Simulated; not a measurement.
## Monolayer GdBr: surface electronic structure

Wanted: the bands by layer, the work function or ionisation potential, and valence spectra of monolayer GdBr.

Calculated with an electronic-structure code; DFT, PBEsol+U, plane-wave PAW, default files, scalar-relativistic, in the first sound run; inputs show where later runs differ.

In doubt: too few empty bands were carried, so the values of those runs are not to be relied on.

### Step 1. The starting structure

It takes space group P-3m1 (No. 164, trigonal). Conventional cell: a = 3.864 Å, b = 3.864 Å, c = 10.073 Å, α = 90.00°, β = 90.00°, γ = 120.00°. Nearest to Gd lie 3 Br at 2.95 Å. Nearest to Br lie 3 Gd at 2.95 Å. Farther neighbours and most contacts between anions are not listed.

### Step 2. The crystal that the slab is cut from

The crystal itself, as given and without relaxation, is the reference for what the surface changes.

The input, input.yaml:

```yaml
crystal:
  lattice:
    - [3.8642057013, 0.0, 0.0]
    - [-1.9321028506, 3.3465003027, 0.0]
    - [0.0, 0.0, 10.07333812]
  atoms:
    - { symbol: Gd, position: [0.3333333333, 0.6666666667, 0.14058957], spin: 7.0 }
    - { symbol: Gd, position: [0.6666666667, 0.3333333333, 0.85941043], spin: 7.0 }
    - { symbol: Br, position: [0.3333333333, 0.6666666667, 0.66813488] }
    - { symbol: Br, position: [0.6666666667, 0.3333333333, 0.33186512] }
magnetization:
  spin_polarized: true
kpoints:
  mp_grid: { grid: [6, 6, 4] }
scf:
  occupations: { method: fermi_dirac, width: 0.05 }
  n_extra_bands: 4
hamiltonian:
  xc: pbesol
  pseudopotentials: { kind: paw }
  hubbard: [{ species: Gd, l: f, u_eff: 6 }]
output:
  forces: true
  stress: true
```

The run is started by

```console
dft run input.yaml --threads 4 --pin off --max-ram 8192MiB --backend cpu --events-out ev --progress --plain --runs-dir out
```

Numbers of over 12 decimals in the logs are rounded to 6 here.

The log of the run:

```text
Error: inconsistent input (scf.n_extra_bands): n_bands = 29 cannot host the net starting moment |Σ_I m_I| = 14.0000 μB: with N_el = 50 the majority spin channel must hold (N_el + |M|)/2 = 32.0000 electrons at no more than one per band — at least 32 bands (29 bands cap the reachable moment at 2·n_bands − N_el = 8.0000 μB); raise scf.n_extra_bands until at least 32 bands are solved (omitted, it auto-derives to 39) or lower the seeds (crystal.atoms[].spin / magnetization.per_species / magnetization.initial_magnetization)
```

Wall time 0.65 s (4 threads of Arm Neoverse V2, shared host); peak memory 0.088 GiB.

The run ended with an error.

The program's message: “Error: inconsistent input (scf.n_extra_bands): n_bands = 29 cannot host the net starting moment |Σ_I m_I| = 14.0000 μB: with N_el = 50 the majority spin channel must hold (N_el + |M|)/2 = 32.0000 elec …”

### Step 3. Relaxing the atoms

System of this step: GdBr. The cell holds 4 atoms: 2 Br and 2 Gd. Cell: a = 3.864 Å, b = 3.864 Å, c = 21.686 Å, α = 90.0°, β = 90.0°, γ = 120.0°. It derives from GdBr. How the cell was made: sheets cut from a layered crystal; 1 sheet. Regions: L1, 1 atom (1 Br); L2, 1 atom (1 Gd); L3, 1 atom (1 Gd); rest, 1 atom (1 Br). Vacuum lies along c.

The cut or typed positions aren't at rest, and spectra shift with geometry, so the relaxation comes first. A dispersion term is on.

The input, input.yaml:

```yaml
crystal:
  lattice:
    - [3.864205701, 0.0, 0.0]
    - [-1.932102851, 3.346500303, 0.0]
    - [0.0, 0.0, 21.685979128]
  atoms:
    - { symbol: Br, position: [0.666666667, 0.333333333, 0.654154421] }
    - { symbol: Gd, position: [0.333333333, 0.666666667, 0.565305157], spin: 7.0 }
    - { symbol: Gd, position: [0.666666667, 0.333333333, 0.434694843], spin: 7.0 }
    - { symbol: Br, position: [0.333333333, 0.666666667, 0.345845579] }
magnetization:
  spin_polarized: true
kpoints:
  mp_grid: { grid: [12, 12, 1] }
scf:
  occupations: { method: fermi_dirac, width: 0.05 }
  n_extra_bands: 8
hamiltonian:
  xc: pbesol
  pseudopotentials: { kind: paw }
  dispersion: d3bj
  hubbard: [{ species: Gd, l: f, u_eff: 6 }]
output:
  forces: true
  write_potential: true
  volumetric_format: []
relax:
  f_tol: 0.03
  max_steps: 45
  cell: { fix: [c, alpha, beta] }
```

The log of the run:

```text
Warning: the band count 33 (scf.n_extra_bands) hosts the net moment |M| = 14.0000 μB (N_el = 50) but caps the reachable moment at 2·n_bands − N_el = 16.0000 μB, below the 39 bands that the automatic rule leaves for it — a moment growing past the seed, or the majority channel's smearing tail, pins there with fewer empty majority states than that count leaves; raise or omit scf.n_extra_bands unless the cap is intended
Br: projections on atomic orbitals take those of the free atom [Ar 3d10] 4s2 4p5, of charge +0.00 (hamiltonian.pseudopotentials.projection_atoms); the dataset's partial waves leave at most 2.8e-6 of an orbital's norm unspanned inside its sphere
Gd: projections on atomic orbitals take those of the free atom [Kr 4d10] 4f7 5s2 5p6 5d1 6s2, of charge +0.00 (hamiltonian.pseudopotentials.projection_atoms); the dataset's partial waves leave at most 2.5e-4 of an orbital's norm unspanned inside its sphere
[...]
Crystal: 4 atoms, lattice volume = 280.434 Å³
Basis set: ecut = 420 eV, 5497 PW (Γ), exchange–correlation on 54×54×300 points (8 copies of the dense FFT grid, shifted against one another)
Bands: 33, of which v1, the nominal top of the filled ones, is band 25 counted from 1 (24 counted from 0)
Symmetry: 12 space group operations
[...]
k-points: 19 of 144
[...]
Starting moments: Σ|m| = 14 μB on 2 of 4 sites
[...]
SCF iter   1: F=—  HF=-23932.543044 eV  |F-HF|=—  |Δ(HF+E_count)|=         —  Δρ=2.66e-2 (↑9.68e-3 ↓2.66e-2)  dr2=2.50e0  dr2_m=6.68e-1  M=15.216 μB ∫|m|=15.265 μB  β_m=0.30  ethr=3.10e-3  ⟨swp⟩=7.8  Hψ=6256  notcnv=0
[...]
SCF iter  11: F=-23934.462858 eV  HF=-23934.462857 eV  |F-HF|=2.46e-7  |Δ(HF+E_count)|=   1.61e-6  Δρ=5.28e-6 (↑4.20e-6 ↓5.28e-6)  dr2=3.10e-8  dr2_m=5.31e-8  M=15.732 μB ∫|m|=15.823 μB  ethr=2.00e-10  ⟨swp⟩=8.8  Hψ=10341  notcnv=0
WARN: the bands leave out some 8.954e-2 electrons a cell, over the threshold 1e-3 (by scf.eigensolver.empty_state_threshold): the first level above them, at 1.7015 eV, would hold 5.719e-1 of 1 at k-index 12 (spin ↑), k = (0.1667, 0.1667, 0.0000) — raise scf.n_extra_bands (try 39 bands in all)
SCF 1 converged in 11 iterations: F = -23934.462858 eV  dr2 = 3.10e-8
[...]
relax step   1: F+E_penalty+E_count = -23934.46285758 eV  Δ(F+E_penalty+E_count) = +0.000e0 eV  max|allowed force component| = 1.959e-1 eV/Å  Δτ_max = 0.0000 Å  P = -1.214 GPa  Ω = 280.434 Å³  fix = [c, alpha, beta]  reactions: c -0.715 GPa  (11 SCF iters, dr2 threshold 1.00e-7 eV, accepted)
Crystal: 4 atoms, lattice volume = 258.198 Å³
Basis set: ecut = 420 eV, 5089 PW (Γ), exchange–correlation on 54×54×300 points (8 copies of the dense FFT grid, shifted against one another)
[...]
Starting moments: Σ|m| = 14 μB on 2 of 4 sites; this step starts from the density that it was given
[...]
iter 1 solved again at ethr=2.30e-4 eV; its pass at ethr=3.10e-3 eV (dr2=1.15e-1 eV) is discarded
[...]
SCF iter   9: F=-23934.538633 eV  HF=-23934.538632 eV  |F-HF|=4.33e-7  |Δ(HF+E_count)|=   3.20e-6  Δρ=8.57e-6 (↑6.39e-6 ↓8.57e-6)  dr2=1.52e-7  dr2_m=1.26e-7  M=15.665 μB ∫|m|=15.747 μB  ethr=6.05e-10  ⟨swp⟩=13.0  Hψ=11197  notcnv=0
WARN: the highest band holds 1.000e0 of 1 at k-index 15 (spin ↑), k = (0.1667, 0.4167, 0.0000), over the threshold 1e-3 (by scf.eigensolver.empty_state_threshold) — raise scf.n_extra_bands (try 39 bands in all)
SCF 2 converged in 9 iterations: F = -23934.538633 eV  dr2 = 1.52e-7
[...]
relax step   2: F+E_penalty+E_count = -23934.53863283 eV  Δ(F+E_penalty+E_count) = -7.578e-2 eV  max|allowed force component| = 3.984e-1 eV/Å  Δτ_max = 0.0713 Å  P = +0.386 GPa  Ω = 258.198 Å³  energy of the carried Pulay correction = +1.692e-3 eV  fix = [c, alpha, beta]  reactions: c +0.764 GPa  (9 SCF iters, dr2 threshold 4.00e-7 eV, accepted)
Crystal: 4 atoms, lattice volume = 257.444 Å³
Basis set: ecut = 420 eV, 5053 PW (Γ), exchange–correlation on 54×54×300 points (8 copies of the dense FFT grid, shifted against one another)
[...]
SCF iter   8: F=-23934.563303 eV  HF=-23934.563302 eV  |F-HF|=1.09e-6  |Δ(HF+E_count)|=   3.62e-6  Δρ=1.28e-5 (↑8.23e-6 ↓1.28e-5)  dr2=2.20e-7  dr2_m=2.39e-7  M=15.627 μB ∫|m|=15.717 μB  ethr=8.00e-10  ⟨swp⟩=11.7  Hψ=12428  notcnv=0
[...]
SCF 3 converged in 8 iterations: F = -23934.563303 eV  dr2 = 2.20e-7
relax step   3: F+E_penalty+E_count = -23934.56330334 eV  Δ(F+E_penalty+E_count) = -2.467e-2 eV  max|allowed force component| = 9.566e-2 eV/Å  Δτ_max = 0.0799 Å  P = +0.026 GPa  Ω = 257.444 Å³  energy of the carried Pulay correction = +1.752e-3 eV  fix = [c, alpha, beta]  reactions: c -0.103 GPa  (8 SCF iters, dr2 threshold 4.00e-7 eV, accepted)
[...]
relax step   4: F+E_penalty+E_count = -23934.56471525 eV  Δ(F+E_penalty+E_count) = -1.412e-3 eV  max|allowed force component| = 8.285e-3 eV/Å  Δτ_max = 0.0136 Å  P = -0.029 GPa  Ω = 259.004 Å³  energy of the carried Pulay correction = +1.629e-3 eV  fix = [c, alpha, beta]  reactions: c -0.047 GPa  (7 SCF iters, dr2 threshold 4.00e-7 eV, accepted)
Basis set: ecut = 420 eV, 5089 PW (Γ), exchange–correlation on 50×50×300 points (8 copies of the dense FFT grid, shifted against one another)
[...]
SCF iter   8: F=-23934.563283 eV  HF=-23934.563283 eV  |F-HF|=2.55e-11  |Δ(HF+E_count)|=  2.58e-10  Δρ=5.66e-8 (↑5.66e-8 ↓5.03e-8)  dr2=2.48e-11  dr2_m=1.67e-12  M=15.638 μB ∫|m|=15.727 μB  ethr=1.00e-12  ⟨swp⟩=6.5  Hψ=8027  notcnv=0
[...]
SCF 5 converged in 8 iterations: F = -23934.563283 eV  dr2 = 2.48e-11
relax step   5: F+E_penalty+E_count = -23934.56328255 eV  Δ(F+E_penalty+E_count) = +1.433e-3 eV  max|allowed force component| = 8.291e-3 eV/Å  Δτ_max = 0.0000 Å  P = -0.031 GPa  Ω = 259.004 Å³  fix = [c, alpha, beta]  reactions: c -0.048 GPa  stress off target by 2.27e-2 GPa on what of the cell is left free  SCF on the basis re-selected at this cell (its energy is not comparable with the rows above)  (8 SCF iters)
basis re-selected at this cell: Δ(F+E_penalty+E_count) = +1.433e-3 eV, ΔP = -0.002 GPa vs the last step (what re-selecting the basis moved, of the pressure what is left beyond the Pulay correction that the steps carried, after the strain that the cell walked since its last selection, with what the two solves' SCF thresholds leave and, on support functions, any second-order correction that the steps lacked; it is no measure of the basis error at this ecutwfc). The dense FFT grid was sized anew with the basis: this SCF ran on 25×25×150 points, the steps before it on 27×27×150, so part of this shift can come from that change (see relax.cell in the input reference). [rest of the remark cut]
WARN: The output density's exchange-correlation potential varies sharply where the density is thin. Do not read a vacuum level from v_tot or v_xc, or from such a field of the output density. On a cell that repeats whose density bears no net charge and no dipole along the vacuum's axis use v_es (v_loc + v_h of the components); under efield.dipole_correction with no amplitude use v_es + v_field, which holds any externa [...]
SCF converged after 8 iterations
Magnetization: 15.6382 μB (32.8191 up, 17.1809 down)
Absolute magnetization: 15.7270 μB (∫|ρ↑−ρ↓|, with the PAW one-centre terms)
[...]
Per-site moments (μB) at R_I (Å): [(-0.011120, 1.197469), (7.286586, 1.197469), (7.286586, 1.197469), (-0.011120, 1.197469)]
Free energy (F): -23934.563283 eV
[...]
Internal energy: -23934.548366 eV  (E = F + TS)
E sigma→0 (E₀):  -23934.555824 eV
Entropy (-TS):   -0.014917 eV (-3.729 meV/atom)
Fermi energy:    1.973388 eV
[...]
--- Forces (eV/Å), atoms counted from 1 ---
  atom   1  Br    -0.00000000     0.00000000    -0.00829132
  atom   2  Gd    -0.00000000     0.00000000    -0.00251743
  atom   3  Gd     0.00000000    -0.00000000     0.00251743
  atom   4  Br     0.00000000    -0.00000000     0.00829132
  max |Σ_I F_I| component: 1.85e-17 eV/Å
--- Stress (GPa, compression-positive) ---
       -0.022674       0.000000      -0.000000
        0.000000      -0.022674       0.000000
       -0.000000       0.000000      -0.048315
  P = ⅓ Tr σ = -0.0312 GPa (-0.312 kbar)
--- Band table (eV; the first three rows and the last of 38) ---
  k-point 0 ↑: bands = [... 21 lower, -6.4630, -6.4612, -6.4578, -3.6783, -3.2654, -1.1391, -1.1391, -1.0896, ... 4 higher]
  k-point 1 ↑: bands = [... 21 lower, -6.4664, -6.4650, -6.4611, -3.5804, -3.1973, -1.4596, -1.3319, -1.1714, ... 4 higher]
  k-point 2 ↑: bands = [... 21 lower, -6.4791, -6.4751, -6.4616, -3.3229, -3.0252, -2.0734, -1.9037, -1.2616, ... 4 higher]
  k-point 18 ↓: bands = [... 21 lower, 4.5589, 4.5589, 4.7035, 4.7035, 4.7561, 4.8099, 4.8099, 4.8145, ... 4 higher]
Occupation matrices written to <dir>
--- The result so far, ahead of a search for a lower minimum behind the relaxation; the run's own can be another ---
--- Relaxed structure (4 steps of the walk, 4 accepted, 1 SCFs on fresh bases) ---
  F+E_penalty+E_count = -23934.56328255 eV   max|allowed force component| = 8.291e-3 eV/Å   (the final SCF, on the basis selected at the relaxed cell)
  cell:  # Å, volume = 259.0041 Å³
    - [3.713629, 2.7742635565630727e-10, 0]
    - [-1.856814, 3.216097, 0]
    - [0, 0, 21.685979128]
  atoms:
    - { symbol: Br, position: [0.666667, 0.333333, 0.655249] }
    - { symbol: Gd, position: [0.333333, 0.666667, 0.565003] }
    - { symbol: Gd, position: [0.666667, 0.333333, 0.434997] }
    - { symbol: Br, position: [0.333333, 0.666667, 0.344751] }
--- Search for a lower minimum behind the relaxation: the rows below count on from the relaxation's ---
SCF iter   1: F=—  HF=-23932.659007 eV  |F-HF|=—  |Δ(HF+E_count)|=         —  Δρ=2.83e-2 (↑9.83e-3 ↓2.83e-2)  dr2=2.94e0  dr2_m=6.69e-1  M=15.148 μB ∫|m|=15.201 μB  β_m=0.30  ethr=3.10e-3  ⟨swp⟩=8.6  Hψ=6739  notcnv=0
[...]
SCF iter  11: F=-23934.563282 eV  HF=-23934.563282 eV  |F-HF|=2.38e-7  |Δ(HF+E_count)|=   3.18e-6  Δρ=6.09e-6 (↑6.09e-6 ↓6.08e-6)  dr2=7.06e-8  dr2_m=7.38e-8  M=15.638 μB ∫|m|=15.727 μB  ethr=2.00e-10  ⟨swp⟩=1.9  Hψ=4168  notcnv=0
SCF 1 converged in 11 iterations: F = -23934.563282 eV  dr2 = 7.06e-8
a single-point calculation of the run's input, under the relaxation's own `scf.mixing.negative_modes` where the relaxation goes by `scf.lower_state_search: light` itself or types `scf.max_iter`, was made at the relaxed geometry, from the atoms, in 11 SCF iterations in all. It converged +0.0 meV from the relaxation's final energy, with moments (-0.01, 7.29, 7.29, -0.01 Bohr magnetons, atom by atom), which does not count as lower, and the relaxation's result stands. No further magnetic order was relaxed to its end, and one can end lower (see `relax.adjacent_minimum`).
SCF converged after 8 iterations
Magnetization: 15.6382 μB (32.8191 up, 17.1809 down)
Absolute magnetization: 15.7270 μB (∫|ρ↑−ρ↓|, with the PAW one-centre terms)
[...]
Per-site moments (μB) at R_I (Å): [(-0.011120, 1.197469), (7.286586, 1.197469), (7.286586, 1.197469), (-0.011120, 1.197469)]
Free energy (F): -23934.563283 eV
[...]
Internal energy: -23934.548366 eV  (E = F + TS)
E sigma→0 (E₀):  -23934.555824 eV
Entropy (-TS):   -0.014917 eV (-3.729 meV/atom)
Fermi energy:    1.973388 eV
[...]
--- Forces (eV/Å), atoms counted from 1 ---
  atom   1  Br    -0.00000000     0.00000000    -0.00829132
  atom   2  Gd    -0.00000000     0.00000000    -0.00251743
  atom   3  Gd     0.00000000    -0.00000000     0.00251743
  atom   4  Br     0.00000000    -0.00000000     0.00829132
  max |Σ_I F_I| component: 1.85e-17 eV/Å
--- Stress (GPa, compression-positive) ---
       -0.022674       0.000000      -0.000000
        0.000000      -0.022674       0.000000
       -0.000000       0.000000      -0.048315
  P = ⅓ Tr σ = -0.0312 GPa (-0.312 kbar)
--- Band table (eV; the first three rows and the last of 38) ---
  k-point 0 ↑: bands = [... 21 lower, -6.4630, -6.4612, -6.4578, -3.6783, -3.2654, -1.1391, -1.1391, -1.0896, ... 4 higher]
  k-point 1 ↑: bands = [... 21 lower, -6.4664, -6.4650, -6.4611, -3.5804, -3.1973, -1.4596, -1.3319, -1.1714, ... 4 higher]
  k-point 2 ↑: bands = [... 21 lower, -6.4791, -6.4751, -6.4616, -3.3229, -3.0252, -2.0734, -1.9037, -1.2616, ... 4 higher]
  k-point 18 ↓: bands = [... 21 lower, 4.5589, 4.5589, 4.7035, 4.7035, 4.7561, 4.8099, 4.8099, 4.8145, ... 4 higher]
--- Relaxed structure (4 steps of the walk, 4 accepted, 1 SCFs on fresh bases) ---
[...]
cell:  # Å, volume = 259.0041 Å³
    - [3.713629, 2.7742635565630727e-10, 0]
    - [-1.856814, 3.216097, 0]
    - [0, 0, 21.685979128]
  atoms:
    - { symbol: Br, position: [0.666667, 0.333333, 0.655249] }
    - { symbol: Gd, position: [0.333333, 0.666667, 0.565003] }
    - { symbol: Gd, position: [0.666667, 0.333333, 0.434997] }
    - { symbol: Br, position: [0.333333, 0.666667, 0.344751] }
```

The job ended after 41 s (4 threads; peak memory 0.92 GiB).

Step by step:

| step | energy less that of the first step (eV) | largest force component (eV/Å) | pressure (GPa) | volume (Å³) |
| --- | --- | --- | --- | --- |
| 1 | 0.0000 | 0.1959 | -1.21 | 280.43 |
| 2 | -0.0758 | 0.3984 | 0.39 | 258.20 |
| 3 | -0.1004 | 0.0957 | 0.03 | 257.44 |
| 4 | -0.1019 | 0.0083 | -0.03 | 259.00 |
| 5* | -0.1004 | 0.0083 | -0.03 | 259.00 |
| 5* | -0.1004 | 0.0083 | -0.03 | 259.00 |

Relaxation steps marked * repeat the geometry before them on a plane-wave basis chosen anew for their cell, so energy and pressure can jump there.

Forces are held to the 12 operations that the run works with; a distortion that breaks them can't arise in this run.

| cell as run | before | after | change |
| --- | --- | --- | --- |
| a (Å) | 3.864 | 3.714 | -3.9 % |
| b (Å) | 3.864 | 3.714 | -3.9 % |

The atoms that moved most (Å, along periodic axes as changes of fractional coordinates times the final cell, across vacuum about the mean position):

| atom | dx | dy | dz | length |
| --- | --- | --- | --- | --- |
| Br1 | 0.000 | 0.000 | 0.024 | 0.024 |
| Br4 | 0.000 | 0.000 | -0.024 | 0.024 |
| Gd2 | 0.000 | 0.000 | -0.007 | 0.007 |
| Gd3 | 0.000 | 0.000 | 0.007 | 0.007 |

Final coordinates:

```xyz
4
Lattice="3.7136 0.0000 0.0000 -1.8568 3.2161 0.0000 0.0000 0.0000 21.6860" Properties=species:S:1:pos:R:3
Br    1.8568    1.0720   14.2097
Gd    0.0000    2.1441   12.2526
Gd    1.8568    1.0720    9.4333
Br    0.0000    2.1441    7.4763
```

Numbers from this step:

```yaml
free_energy: -23934.5633 eV
energy_at_zero_smearing: -23934.5558 eV
smearing_term_ts: 0.01492 eV
fermi_energy: 1.973 eV
magnetization: 15.64 μB
absolute_magnetization: 15.73 μB
site_moments: -0.01112, 7.287, 7.287, -0.01112 μB
symmetry_operations: 12
pressure: -0.03122 GPa
work_function_upper_face: 4.404 eV
work_function_lower_face: 4.404 eV
```

The relaxation ends with a largest force component of 0.0083 eV/Å.

(Part 1 of 4 ends here.)

[Logs are printed without paths, hosts, clocks, repeated set-up lines and the standing remarks that a program may print on its own settings, such as how far it seeks lower states.]

[Hosts, paths, dates, database ids (printed as entryN), source tags and the programs' standing remarks are cut or masked in the printed files.]

[Maps of the electrostatic potential energy from the program leave out the sawtooth potential of an applied field or a dipole correction, so their vacuum need not be flat; work functions include it.]
